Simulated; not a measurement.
## Cost against accuracy: 1,4-phenylene with thiolate ends, between Au (111) faces with adatoms

Which setting matters most for the conductance?

The experiment to be reproduced. STM junctions of 1,4-benzenedithiol between gold under a temperature difference gave a thermopower of +8.7 μV/K at room temperature (Reddy et al., Science (2007), as cited in arXiv:1509.02817). A mean conductance of 0.011 G0 was reported over several thousand break junctions of 1,4-benzenedithiol on gold, and other work gave 0.011 to 0.015 G0 (as cited in arXiv:0907.4674).

Calculated with an electronic-structure code; DFT PBE, plane waves, PAW; relaxation of a junction, electrodes held but for their tips, in the first sound run; inputs show where later runs differ.

## 1. Starting point

The cell holds 59 atoms: 47 Au, 2 S, 6 C and 4 H. Cell: a = 8.825 Å, b = 8.825 Å, c = 22.406 Å, α = 90.0°, β = 90.0°, γ = 60.0°. Electrodes: Au (111) 3x3 face with an adatom; the apex atoms were set 8.332 Å apart; the free molecule is Sc1ccc(S)cc1. Regions: lower lead, 28 atoms (28 Au); bridge, 12 atoms (2 S, 6 C and 4 H); upper lead, 19 atoms (19 Au). The structure is stacked along c, and the current runs across the ab planes.

## 2. Relaxation of the scattering region, 59 atoms

The bridge and the electrodes' tips relax, while 45 atoms stay at the lead's spacing, so that the ends still repeat as a lead.

File input.yaml:

```yaml
crystal:
  lattice:
    - [8.8246926292, 0.0, 0.0]
    - [4.4123463146, 7.6424079975, 0.0]
    - [0.0, 0.0, 22.4059468315]
  atoms:
    - { symbol: Au, position: [0.833333333, 0.833333333, 0.0] }
    - { symbol: Au, position: [0.833333333, 0.166666667, 0.0] }
    - { symbol: Au, position: [0.833333333, 0.5, 0.0] }
    - { symbol: Au, position: [0.166666667, 0.833333333, 0.0] }
    - { symbol: Au, position: [0.166666667, 0.166666667, 0.0] }
    - { symbol: Au, position: [0.166666667, 0.5, 0.0] }
    - { symbol: Au, position: [0.5, 0.833333333, 0.0] }
    - { symbol: Au, position: [0.5, 0.166666667, 0.0] }
    - { symbol: Au, position: [0.5, 0.5, 0.0] }
    - { symbol: Au, position: [0.944444444, 0.944444444, 0.107193735] }
    - { symbol: Au, position: [0.944444444, 0.277777778, 0.107193735] }
    - { symbol: Au, position: [0.944444444, 0.611111111, 0.107193735] }
    - { symbol: Au, position: [0.277777778, 0.944444444, 0.107193735] }
    - { symbol: Au, position: [0.277777778, 0.277777778, 0.107193735] }
    - { symbol: Au, position: [0.277777778, 0.611111111, 0.107193735] }
    - { symbol: Au, position: [0.611111111, 0.944444444, 0.107193735] }
    - { symbol: Au, position: [0.611111111, 0.277777778, 0.107193735] }
    - { symbol: Au, position: [0.611111111, 0.611111111, 0.107193735] }
    - { symbol: Au, position: [0.055555556, 0.055555556, 0.214387469] }
    - { symbol: Au, position: [0.055555556, 0.388888889, 0.214387469] }
    - { symbol: Au, position: [0.055555556, 0.722222222, 0.214387469] }
    - { symbol: Au, position: [0.388888889, 0.055555556, 0.214387469] }
    - { symbol: Au, position: [0.388888889, 0.388888889, 0.214387469] }
    - { symbol: Au, position: [0.388888889, 0.722222222, 0.214387469] }
    - { symbol: Au, position: [0.722222222, 0.055555556, 0.214387469] }
    - { symbol: Au, position: [0.722222222, 0.388888889, 0.214387469] }
    - { symbol: Au, position: [0.722222222, 0.722222222, 0.214387469] }
    - { symbol: Au, position: [0.5, 0.5, 0.314077643] }
    - { symbol: S, position: [0.380132975, 0.389228197, 0.38176615] }
    - { symbol: C, position: [0.44754037, 0.451761059, 0.447602934] }
    - { symbol: C, position: [0.608873903, 0.445239442, 0.450031934] }
    - { symbol: C, position: [0.660821576, 0.493851898, 0.502187216] }
    - { symbol: C, position: [0.55245733, 0.548241111, 0.552397063] }
    - { symbol: C, position: [0.391123817, 0.554762667, 0.549968071] }
    - { symbol: C, position: [0.339176196, 0.506150132, 0.497812798] }
    - { symbol: S, position: [0.619864737, 0.6107741, 0.618233831] }
    - { symbol: H, position: [0.696055352, 0.402073405, 0.411691917] }
    - { symbol: H, position: [0.786712601, 0.488358851, 0.503225656] }
    - { symbol: H, position: [0.303942232, 0.597928788, 0.588308105] }
    - { symbol: H, position: [0.213285322, 0.511642849, 0.496774405] }
    - { symbol: Au, position: [0.5, 0.5, 0.685922357] }
    - { symbol: Au, position: [0.277777778, 0.277777778, 0.785612531] }
    - { symbol: Au, position: [0.277777778, 0.611111111, 0.785612531] }
    - { symbol: Au, position: [0.277777778, 0.944444444, 0.785612531] }
    - { symbol: Au, position: [0.611111111, 0.277777778, 0.785612531] }
    - { symbol: Au, position: [0.611111111, 0.611111111, 0.785612531] }
    - { symbol: Au, position: [0.611111111, 0.944444444, 0.785612531] }
    - { symbol: Au, position: [0.944444444, 0.277777778, 0.785612531] }
    - { symbol: Au, position: [0.944444444, 0.611111111, 0.785612531] }
    - { symbol: Au, position: [0.944444444, 0.944444444, 0.785612531] }
    - { symbol: Au, position: [0.388888889, 0.388888889, 0.892806265] }
    - { symbol: Au, position: [0.388888889, 0.722222222, 0.892806265] }
    - { symbol: Au, position: [0.388888889, 0.055555556, 0.892806265] }
    - { symbol: Au, position: [0.722222222, 0.388888889, 0.892806265] }
    - { symbol: Au, position: [0.722222222, 0.722222222, 0.892806265] }
    - { symbol: Au, position: [0.722222222, 0.055555556, 0.892806265] }
    - { symbol: Au, position: [0.055555556, 0.388888889, 0.892806265] }
    - { symbol: Au, position: [0.055555556, 0.722222222, 0.892806265] }
    - { symbol: Au, position: [0.055555556, 0.055555556, 0.892806265] }
kpoints:
  mp_grid: { grid: [2, 2, 1] }
scf:
  occupations: { method: fermi_dirac, width: 0.1 }
hamiltonian:
  xc: pbe
relax:
  constraints:
    - { sites: [0, 1, 2, 3, 4, 5, 6, 7, 8, 9, 10, 11, 12, 13, 14, 15, 16, 17, 18, 19, 20, 21, 22, 23, 24, 25, 26, 41, 42, 43, 44, 45, 46, 47, 48, 49, 50, 51, 52, 53, 54, 55, 56, 57, 58] }
  f_tol: 0.05
  max_steps: 35
```

Command:

```console
dft run input.yaml --threads 16 --pin off --max-ram 61440MiB --backend cuda --events-out ev --progress --plain --runs-dir out --max-vram 78GiB
```

Numbers of over 12 decimals in the logs are rounded to 6 here.

Log:

```text
Warning: the atoms were moved onto the symmetric positions of the space group found under crystal.symmetry.tolerance 1.0e-5 (fractional; no operation is sought that the atoms, as they stand in a round, miss by more than twice it, and no atom is moved by as much as it), and the run uses the moved positions. Before a round's move an operation carried an atom to 1.65e-5 Å from where it should land, the largest such dist [...]
[...]
SCF 1 converged in 7 iterations: F = -621382.885219 eV  dr2 = 3.38e-5
[...]
SCF 2 converged in 6 iterations: F = -621383.026269 eV  dr2 = 6.98e-6
[...]
SCF 3 converged in 5 iterations: F = -621383.104428 eV  dr2 = 9.89e-6
[...]
SCF 4 converged in 5 iterations: F = -621383.120040 eV  dr2 = 1.37e-6
[...]
SCF 5 converged in 7 iterations: F = -621383.122959 eV  dr2 = 5.52e-9
[...]
SCF 6 converged in 7 iterations: F = -621383.125130 eV  dr2 = 1.37e-8
[...]
SCF 7 converged in 7 iterations: F = -621383.126699 eV  dr2 = 1.75e-8
[...]
SCF 8 converged in 5 iterations: F = -621383.127573 eV  dr2 = 1.16e-6
[...]
SCF 9 converged in 6 iterations: F = -621383.127939 eV  dr2 = 1.65e-8
[...]
SCF converged after 6 iterations
[...]
atoms:
    - { symbol: Au, position: [0.833333333, 0.833333, -4.9513124195726836e-17] }
    - { symbol: Au, position: [0.833333333, 0.166667, -4.9513124195726836e-17] }
    - { symbol: Au, position: [0.833333, 0.500000, -4.9513124195726836e-17] }
    - { symbol: Au, position: [0.166666667, 0.833333, -4.9513124195726836e-17] }
    - { symbol: Au, position: [0.166667, 0.166667, -4.9513124195726836e-17] }
    - { symbol: Au, position: [0.166667, 0.500000, -4.9513124195726836e-17] }
    - { symbol: Au, position: [0.500000, 0.833333, -4.9513124195726836e-17] }
    - { symbol: Au, position: [0.5, 0.166667, -4.9513124195726836e-17] }
    - { symbol: Au, position: [0.500000, 0.500000, -4.9513124195726836e-17] }
    - { symbol: Au, position: [0.944444444, 0.944444, 0.107194] }
    - { symbol: Au, position: [0.944444, 0.277778, 0.107194] }
    - { symbol: Au, position: [0.944444, 0.611111111, 0.107194] }
    - { symbol: Au, position: [0.277778, 0.944444, 0.107194] }
    - { symbol: Au, position: [0.277777778, 0.277778, 0.107194] }
    - { symbol: Au, position: [0.277778, 0.611111111, 0.107194] }
    - { symbol: Au, position: [0.611111, 0.944444, 0.107194] }
    - { symbol: Au, position: [0.611111111, 0.277778, 0.107194] }
    - { symbol: Au, position: [0.611111111, 0.611111111, 0.107194] }
    - { symbol: Au, position: [0.055556, 0.055556, 0.214387] }
    - { symbol: Au, position: [0.055556, 0.388889, 0.214387] }
    - { symbol: Au, position: [0.055556, 0.722222, 0.214387] }
    - { symbol: Au, position: [0.388889, 0.055556, 0.214387] }
    - { symbol: Au, position: [0.388889, 0.388889, 0.214387] }
    - { symbol: Au, position: [0.388889, 0.722222, 0.214387] }
    - { symbol: Au, position: [0.722222222, 0.055556, 0.214387] }
    - { symbol: Au, position: [0.722222, 0.388889, 0.214387] }
    - { symbol: Au, position: [0.722222, 0.722222, 0.214387] }
    - { symbol: Au, position: [0.494383, 0.494293, 0.309725] }
    - { symbol: S, position: [0.396248, 0.379559, 0.382635] }
    - { symbol: C, position: [0.455243, 0.445826, 0.447290] }
    - { symbol: C, position: [0.626394, 0.417803, 0.455387] }
    - { symbol: C, position: [0.670343, 0.471520, 0.507130] }
    - { symbol: C, position: [0.544757, 0.554174, 0.552710] }
    - { symbol: C, position: [0.373606, 0.582197, 0.544613] }
    - { symbol: C, position: [0.329657, 0.528480, 0.492870] }
    - { symbol: S, position: [0.603752, 0.620441, 0.617365] }
    - { symbol: H, position: [0.723482, 0.351750, 0.420350] }
    - { symbol: H, position: [0.802682, 0.448448, 0.513743] }
    - { symbol: H, position: [0.276518, 0.648250, 0.579650] }
    - { symbol: H, position: [0.197318, 0.551552, 0.486257] }
    - { symbol: Au, position: [0.505617, 0.505707, 0.690275] }
    - { symbol: Au, position: [0.277777778, 0.277778, 0.785613] }
    - { symbol: Au, position: [0.277778, 0.611111111, 0.785613] }
    - { symbol: Au, position: [0.277778, 0.944444, 0.785613] }
    - { symbol: Au, position: [0.611111111, 0.277778, 0.785613] }
    - { symbol: Au, position: [0.611111111, 0.611111111, 0.785613] }
    - { symbol: Au, position: [0.611111, 0.944444, 0.785613] }
    - { symbol: Au, position: [0.944444, 0.277778, 0.785613] }
    - { symbol: Au, position: [0.944444, 0.611111111, 0.785613] }
    - { symbol: Au, position: [0.944444444, 0.944444, 0.785613] }
    - { symbol: Au, position: [0.388889, 0.388889, 0.892806265] }
    - { symbol: Au, position: [0.388889, 0.722222, 0.892806265] }
    - { symbol: Au, position: [0.388889, 0.055556, 0.892806265] }
    - { symbol: Au, position: [0.722222, 0.388889, 0.892806265] }
    - { symbol: Au, position: [0.722222, 0.722222, 0.892806265] }
    - { symbol: Au, position: [0.722222222, 0.055556, 0.892806265] }
    - { symbol: Au, position: [0.055556, 0.388889, 0.892806265] }
    - { symbol: Au, position: [0.055556, 0.722222, 0.892806265] }
    - { symbol: Au, position: [0.055556, 0.055556, 0.892806265] }
```

It took 12 s on 1 × NVIDIA GB200 with 16 threads of Arm Neoverse V2, shared host; peak memory 1.6 GiB.

This run has no spin polarisation although its electron count is odd.

The steps of the relaxation:

```tsv
step	energy less that of the first step (eV)	largest force component (eV/Å)
1	0.0000	0.8651
2	-0.1410	0.8540
3	-0.2192	0.4733
4	-0.2348	0.1355
5	-0.2377	0.0448
6	-0.2399	0.1098
7	-0.2415	0.0936
8	-0.2424	0.0527
9	-0.2427	0.0286
```

The atoms that moved most (Å):

```tsv
atom	dx	dy	dz	length
H37	0.020	-0.385	0.194	0.431
H39	-0.020	0.385	-0.194	0.431
H38	-0.035	-0.305	0.236	0.387
H40	0.035	0.305	-0.236	0.387
C31	0.034	-0.210	0.120	0.244
C34	-0.034	0.210	-0.120	0.244
C32	-0.015	-0.171	0.111	0.204
C35	0.015	0.171	-0.111	0.204
```

Numbers from this step:

```
energy at zero smearing : -621382.6393 eV
```

The largest force component on a free atom ends at 0.029 eV/Å, under the limit of 0.05. The apex atoms end 8.53 Å apart, and their nearest bridge atoms lie at 2.31 Å (Au–S) and 2.31 Å (Au–S).

(Part 1 of 5 ends here.)

[Logs are printed without paths, hosts, clocks, repeated set-up lines and the standing remarks that a program may print on its own settings, such as how far it seeks lower states.]

[Hosts, paths, dates, database ids (printed as entryN), source tags and the programs' standing remarks are cut or masked in the printed files.]
